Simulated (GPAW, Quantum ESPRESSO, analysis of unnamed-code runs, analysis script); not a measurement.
Records of electronic-structure calculations.

## AlN (P6_3mc):Al_i (6-fold void), transition levels from a 72-atom cell (Quantum ESPRESSO)

The cell holds 73 atoms: 37 Al and 36 N. Cell: a = 9.345 Å, b = 9.345 Å, c = 9.978 Å, α = 90.0°, β = 90.0°, γ = 120.0°. It derives from AlN (space group P6_3mc). Nearest the centre at fractional (0.667, 0.667, 0.345): Al73 at 0.31 Å, N35 at 1.99 Å, N43 at 1.99 Å, N67 at 1.99 Å, Al33 at 2.21 Å, Al65 at 2.21 Å, Al41 at 2.21 Å, N36 at 2.45 Å. The cell carries charge +2.

```
method                                                                                                     : Quantum ESPRESSO plane-wave DFT, PBEsol, GBRV 1.5 PBEsol potentials; relaxation of all atoms of a defect supercell at fixed charge in a uniform background (and 1 further level or step)
program                                                                                                    : Quantum ESPRESSO 7.5 and analysis script
settings of one run                                                                                        : k points one point (1/4, 1/4, 1/4), cutoff 544.228 eV, 149 bands, potential files Al: al_pbesol_v1.uspp.F.UPF, N: n_pbesol_v1.2.uspp.F.UPF, valence Al: 3.0, N: 5.0 e, potential kinds Al: us, N: us, pp set GBRV 1.5 PBEsol, ecut scale 0.9, twin task dl-c8dd6269cdb42f70, cell from relaxed with Quantum ESPRESSO at this level in an earlier run
cost                                                                                                       : 4 runs, 76 min in all on 4 MPI ranks of Arm Neoverse V2, shared host (the runs of this entry)
notes                                                                                                      : The cell carries charge +2 in a uniform background. The program’s warnings: negative rho and the system is metallic, specify occupations. Runs at charge 0 gave no result, so steps to that charge are missing. What this leaves open: one k-point off the zone centre stands for the whole zone; PBEsol makes the gap too small and tends to spread out bound carriers.
gap of the host                                                                                            : 4.08 eV
level (plus 2/plus 1)                                                                                      : 2.82 eV above the valence top
formation energy at charge plus 3, Fermi level at the valence top, the exchanged atoms from their elements : -0.01 eV
formation energy at charge plus 2, Fermi level at the valence top, the exchanged atoms from their elements : 2.75 eV
formation energy at charge plus 1, Fermi level at the valence top, the exchanged atoms from their elements : 5.56 eV
```

With Quantum ESPRESSO, Al_i (6-fold void) has (+2/+1) at 2.82 eV above the valence top and, in doubt (see the remarks), (+3/+2) at 2.75 eV, in a gap of 4.08 eV (charges +1 to +3 were run). The largest correction, 2.596 eV at charge +3, is 2.348 eV from the point charge and 0.248 eV from the shift.

[Logs are printed without paths, hosts, clocks, repeated set-up lines and the standing remarks that a program may print on its own settings, such as how far it seeks lower states.]

[Hosts, paths, dates, database ids (printed as entryN), source tags and the programs' standing remarks are cut or masked in the printed files.]
